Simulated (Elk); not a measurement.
# Collinear magnetic orders of SrMn2P2 with Elk, part 2 of 3

A self-consistent run ends on one state, which hangs on the start. Several orders of SrMn2P2 are started in Elk and their energies compared.

Elk 11.2.3 (patched build); PBE; all-electron APW+lo, Dirac cores, scalar-relativistic bands.

So far, largest spin moment in the muffin-tin sphere (μB): step 2 (start 1: ferro ++) 2.01.

**3. Order 2, typed as antiferro +-**

Another pattern of signs weighs the neighbour shells otherwise.

Input file elk.in:

```
tasks
  0

xctype
  20

rgkmax
  7.0

nempty
  8

swidth
  0.005512

reducebf
  0.5

epsengy
  1e-05

maxscl
  100

lmaxi
  3

spinpol
  .true.

sppath
  './'

avec
  7.27870795991 0.00000000000 0.00000000000
  -3.63935397995 6.30354600004 0.00000000000
  0.00000000000 0.00000000000 13.46571026337

atoms
  3
  'Sr.in'
  1
  0.0000000000 0.0000000000 0.0000000000   0.000000 0.000000 0.000000
  'Mn.in'
  2
  0.6666666700 0.3333333300 0.3877740000   0.000000 0.000000 -0.175000
  0.3333333300 0.6666666700 0.6122260000   0.000000 0.000000 0.175000
  'P.in'
  2
  0.6666666700 0.3333333300 0.7059410000   0.000000 0.000000 0.000000
  0.3333333300 0.6666666700 0.2940590000   0.000000 0.000000 0.000000

ngridk
  14 14 6
```

Command:

```console
$ OMP_NUM_THREADS=4 elk
```

Numbers of over 12 decimals in the logs are rounded to 6 here.

The log of the run:

```text
Warning(init1): few empty states an atom for a second variation :    8.000000000
 they are its basis, with spin, DFT+U, afieldc (12 by default), in Hartree-Fock and RDMFT; 30 and more for pressures
Warning(gndstate): core states of species 3 leak from the muffin-tin :   0.8803907126E-03

--- INFO.OUT ---
┌─────────────────────────┐
│ Elk code version 11.2.3 │
└─────────────────────────┘

All units are atomic (Hartree, Bohr, etc.)

┌─────────────────────────────────────────────────┐
│ Ground-state run starting from atomic densities │
└─────────────────────────────────────────────────┘

Lattice vectors :
   7.278707960       0.000000000       0.000000000
  -3.639353980       6.303546000       0.000000000
   0.000000000       0.000000000       13.46571026

Species : 1 (Sr)
 parameters loaded from : Sr.in
 name : strontium
 nuclear charge    :   -38.00000000
 electronic charge :    38.00000000
 atomic mass :    159721.4892
 muffin-tin radius :    2.600000000
 number of radial points in muffin-tin :   1193
 inner part over the whole radius :   0.9909106339E-02
 number on inner part of muffin-tin    :    847
 approximate nuclear radius :   0.8067967193E-04
 number of mesh points to nuclear radius :    415
 atomic positions (lattice), magnetic fields (Cartesian) :
  1 :   0.00000000  0.00000000  0.00000000    0.00000000  0.00000000  0.00000000

Species : 2 (Mn)
 parameters loaded from : Mn.in
 name : manganese
 nuclear charge    :   -25.00000000
 electronic charge :    25.00000000
 atomic mass :    100145.9370
 muffin-tin radius :    2.209223289
 number of radial points in muffin-tin :    993
 inner part over the whole radius :   0.9885921301E-02
 number on inner part of muffin-tin    :    698
 approximate nuclear radius :   0.7074591925E-04
 number of mesh points to nuclear radius :    332
 atomic positions (lattice), magnetic fields (Cartesian) :
  1 :  -0.33333333  0.33333333  0.38777400    0.00000000  0.00000000 -0.17500000
  2 :   0.33333333 -0.33333333 -0.38777400    0.00000000  0.00000000  0.17500000

Species : 3 (P)
 parameters loaded from : P.in
 name : phosphorus
 nuclear charge    :   -15.00000000
 electronic charge :    15.00000000
 atomic mass :    56461.71230
 muffin-tin radius :    2.025121348
 number of radial points in muffin-tin :    793
 inner part over the whole radius :   0.9854957698E-02
 number on inner part of muffin-tin    :    552
 approximate nuclear radius :   0.6081821256E-04
 number of mesh points to nuclear radius :    250
 atomic positions (lattice), magnetic fields (Cartesian) :
  1 :  -0.33333333  0.33333333 -0.29405900    0.00000000  0.00000000  0.00000000
  2 :   0.33333333 -0.33333333  0.29405900    0.00000000  0.00000000  0.00000000

Total number of atoms per unit cell :    5
Total muffin-tin volume :    233.5312778
 ratio of muffin-tin to unit cell volume :   0.3779867435

Spin treatment :
 spin-polarised
 global magnetic field (Cartesian) :    0.000000000       0.000000000       0.000000000
 collinear magnetisation in z-direction

Number of Bravais lattice symmetries :   24
Number of crystal symmetries         :   12
Crystal has inversion symmetry
Real symmetric eigensolver will be used

k-point grid :     14    14     6
k-point offset :    0.000000000       0.000000000       0.000000000
k-point set is reduced with full crystal symmetry group
Total number of k-points :      128

Muffin-tin radius times maximum |G+k| :    7.000000000
 using average radius
Maximum |G+k| for APW functions       :    3.162072684
Maximum (1/2)|G+k|²                   :    4.999351829
Maximum |G| for potential and density :    12.00000000
Constant for pseudocharge density :    8
 order of it for each species :   15  15  15
 order of it for pair densities of each species (exact exchange by exxq0 0: 15) :   13  10   7
Radial integration step length :    1

G-vector grid sizes :     28    28    54
Number of G-vectors :    17979

Maximum angular momentum used for
 APW functions            :    8
 outer part of muffin-tin :    6
 inner part of muffin-tin :    3

Number of empty states         :     40
Total number of valence states :    132
Total number of core states    :     68

Third-order local-orbitals added for an l without core states : T
Total number of local-orbitals :     64

Exchange-correlation functional :     20     0     0
 Perdew-Burke-Ernzerhof, Phys. Rev. Lett. 77, 3865 (1996)
 gradient requirement :    1
 generalised gradient approximation (GGA)

Smearing type :    3
 Fermi-Dirac
Smearing width :   0.5512000000E-02
Effective electronic temperature (K) :    1740.551937

Mixing type :    3
 Broyden mixing, J. Phys. A: Math. Gen. 17, L317 (1984)

Kohn-Sham potential initialised from atomic data

┌──────────────────────────────┐
│ Self-consistent loop started │
└──────────────────────────────┘

┌─────────────────┐
│ Loop number : 1 │
└─────────────────┘

Energies :
 Fermi                       :     0.160521
 sum of occupied eigenvalues :     -3605.3756988141
 electron kinetic            :      6308.3712245844
 core electron kinetic       :      6006.1747576587
 Coulomb                     :     -12234.489040887
 Coulomb potential           :     -9566.7120504510
 nuclear-nuclear             :     -836.49162167541
 electron-nuclear            :     -13249.002554137
 Hartree                     :      1851.0051349253
 Madelung                    :     -7451.1330156612
 xc potential                :     -346.80934278281
 xc effective B-field        :    -0.219736
 external B-field            :      0.000000
 exchange                    :     -251.24218356446
 correlation                 :     -5.376327
 electron entropic           :    -0.92312837149553E-02
 total energy                :     -6182.7455578517
 (external B-field energy excluded from total)

Density of states at Fermi energy :    93.08696498
 (states/Hartree/unit cell)

Estimated indirect band gap :   0.2332697121E-03
 from k-point 22 to k-point 107
Estimated direct band gap   :   0.5160614106E-02
 at k-point 3

Charges :
 core                        :    68.00000000
 valence                     :    50.00000000
 interstitial                :    8.700969579
 muffin-tins (core leakage)
  species : 1 (Sr)
   atom 1                    :    35.91216600     (  0.2902403400E-04)
  species : 2 (Mn)
   atom 1                    :    23.66221936     ( -0.2199023044E-06)
   atom 2                    :    23.66221936     ( -0.2199023044E-06)
  species : 3 (P)
   atom 1                    :    13.03121285     (  0.8911063930E-03)
   atom 2                    :    13.03121285     (  0.8911063930E-03)
 total in muffin-tins        :    109.2990304
 total calculated charge     :    117.9979616
 total charge                :    118.0000000
 error                       :   0.2038363130E-02

Moments :
 interstitial                :   0.7478774274E-16
 muffin-tins
  species : 1 (Sr)
   atom 1                    :   0.3460753417E-23
  species : 2 (Mn)
   atom 1                    :    2.370422122
   atom 2                    :   -2.370422122
  species : 3 (P)
   atom 1                    :   0.1843795065E-01
   atom 2                    :  -0.1843795065E-01
 total in muffin-tins        :  -0.4544975507E-15
 total moment                :  -0.3797098080E-15

[... earlier loops left out ...]

┌──────────────────┐
│ Loop number : 25 │
└──────────────────┘

Energies :
 Fermi                       :     0.278303
 sum of occupied eigenvalues :     -3593.6148429479
 electron kinetic            :      6308.4449661536
 core electron kinetic       :      6005.4363269928
 Coulomb                     :     -12233.450168569
 Coulomb potential           :     -9569.0194859983
 nuclear-nuclear             :     -836.49162167541
 electron-nuclear            :     -13244.503336363
 Hartree                     :      1847.5447894688
 Madelung                    :     -7448.9404255701
 xc potential                :     -332.77922156361
 xc effective B-field        :    -0.261101
 external B-field            :      0.000000
 exchange                    :     -251.07962028769
 correlation                 :     -5.376674
 electron entropic           :    -0.91868742931787E-02
 total energy                :     -6181.4706838308
 (external B-field energy excluded from total)

Density of states at Fermi energy :    92.58594407
 (states/Hartree/unit cell)

Estimated indirect band gap :   0.4043884070E-03
 from k-point 28 to k-point 3
Estimated direct band gap   :   0.7341979263E-02
 at k-point 67

Charges :
 core                        :    68.00000000
 valence                     :    50.00000000
 interstitial                :    9.015983787
 muffin-tins (core leakage)
  species : 1 (Sr)
   atom 1                    :    36.04665969     (  0.2855492560E-04)
  species : 2 (Mn)
   atom 1                    :    23.51945176     ( -0.2199028231E-06)
   atom 2                    :    23.51945176     ( -0.2199028231E-06)
  species : 3 (P)
   atom 1                    :    12.94922650     (  0.8803907126E-03)
   atom 2                    :    12.94922650     (  0.8803907126E-03)
 total in muffin-tins        :    108.9840162
 total calculated charge     :    117.9979974
 total charge                :    118.0000000
 error                       :   0.2002637545E-02

Moments :
 interstitial                :   0.3440809102E-15
 muffin-tins
  species : 1 (Sr)
   atom 1                    :  -0.4166100962E-21
  species : 2 (Mn)
   atom 1                    :    2.577018585
   atom 2                    :   -2.577018585
  species : 3 (P)
   atom 1                    :   0.2868474309E-01
   atom 2                    :  -0.2868474309E-01
 total in muffin-tins        :  -0.8951173136E-15
 total moment                :  -0.5510364034E-15

┌──────────────────────────────┐
│ Self-consistent loop stopped │
└──────────────────────────────┘

Warning : core states of species 3 leak from the muffin-tin :   0.8803907126E-03

Wrote STATE.OUT
```

Wall time 14 min (4 threads of Arm Neoverse V1, shared host); peak memory 0.71 GiB; 55 min of CPU time.

Spin moment in the muffin-tin sphere by atom:

| atom | spin moment in the muffin-tin sphere (μB) |
| --- | --- |
| Sr1 | 0.00 |
| Mn2 | 2.58 |
| Mn3 | -2.58 |
| P4 | 0.03 |
| P5 | -0.03 |

This step gave:

| Property | Result |
| --- | --- |
| density of states at the Fermi level | 3.402 states/eV/cell |
| moment between the spheres | 0 μB |
| magnetization | 0 μB |
| final state | antiferromagnetic |

It lies 55.4 meV a seeded atom under the first start, and its largest moment is 2.58 μB against 2.01 μB.

**4. Order 3, typed as no spin polarisation**

This run holds no moments, which gives a state to set the others against.

elk.in: that of step 3 with these lines changed.

```diff
@@ -15,5 +15,2 @@
 
-reducebf
-  0.5
-
 epsengy
@@ -26,5 +23,2 @@
   3
-
-spinpol
-  .true.
 
@@ -45,4 +39,4 @@
   2
-  0.6666666700 0.3333333300 0.3877740000   0.000000 0.000000 -0.175000
-  0.3333333300 0.6666666700 0.6122260000   0.000000 0.000000 0.175000
+  0.6666666700 0.3333333300 0.3877740000   0.000000 0.000000 0.000000
+  0.3333333300 0.6666666700 0.6122260000   0.000000 0.000000 0.000000
   'P.in'
```

Command:

```console
$ OMP_NUM_THREADS=4 elk
```

The log of the run:

```text
Warning(gndstate): core states of species 3 leak from the muffin-tin :   0.8738923945E-03

--- INFO.OUT ---
┌─────────────────────────┐
│ Elk code version 11.2.3 │
└─────────────────────────┘

All units are atomic (Hartree, Bohr, etc.)

┌─────────────────────────────────────────────────┐
│ Ground-state run starting from atomic densities │
└─────────────────────────────────────────────────┘

Lattice vectors :
   7.278707960       0.000000000       0.000000000
  -3.639353980       6.303546000       0.000000000
[...]
atom 2                    :    23.54094461     ( -0.2199030238E-06)
  species : 3 (P)
   atom 1                    :    12.91676114     (  0.8738923945E-03)
   atom 2                    :    12.91676114     (  0.8738923945E-03)
 total in muffin-tins        :    108.9615955
 total calculated charge     :    117.9980150
 total charge                :    118.0000000
 error                       :   0.1985009805E-02

┌──────────────────────────────┐
│ Self-consistent loop stopped │
└──────────────────────────────┘

Warning : core states of species 3 leak from the muffin-tin :   0.8738923945E-03

Wrote STATE.OUT

[key lines of the parts left out:]
total energy                :     -6181.4541302513
```

It took 96 s on 4 threads; peak memory 0.25 GiB.

Numbers from this step:

* density of states at the Fermi level: 6.747 states/eV/cell
* final state: non-magnetic (no spin polarisation)

It lies 170 meV a seeded atom over the first start.

**5. The states side by side**

These are free energies at a smearing of 0.15 eV, so its entropy term is in the differences. They are divided by the number of seeded atoms, so that cells of unlike size compare.

Orders:

| start | final state | typed order kept | energy over the lowest (meV a seeded atom) | largest sphere moment (μB) | net moment (μB a primitive cell) | DOS at the Fermi level (states/eV a primitive cell) | mesh matched | CPU time (s) |
| --- | --- | --- | --- | --- | --- | --- | --- | --- |
| ferro ++ | ferromagnetic | yes | 55.42 | 2.015 | 4.068 | 3.623 | yes | 3192 |
| antiferro +- | antiferromagnetic | yes | 0 | 2.577 | 0 | 3.402 | yes | 3318 |
| no spin polarisation | non-magnetic | - | 225.2 | 0 | 0 | 6.747 | yes | 369.4 |

(Continued in part 3 of 3.)

[Logs and program files are shortened in this print: banners, set-up blocks, solver, clock and traceback lines can be left out without a mark of their own.]

[Logs are printed without paths, hosts, clocks, repeated set-up lines and the standing remarks that a program may print on its own settings, such as how far it seeks lower states.]

[Hosts, paths, dates, database ids (printed as entryN), source tags and the programs' standing remarks are cut or masked in the printed files.]

[Where a cell is said to come from a database of computed structures, the database is the Materials Project.]
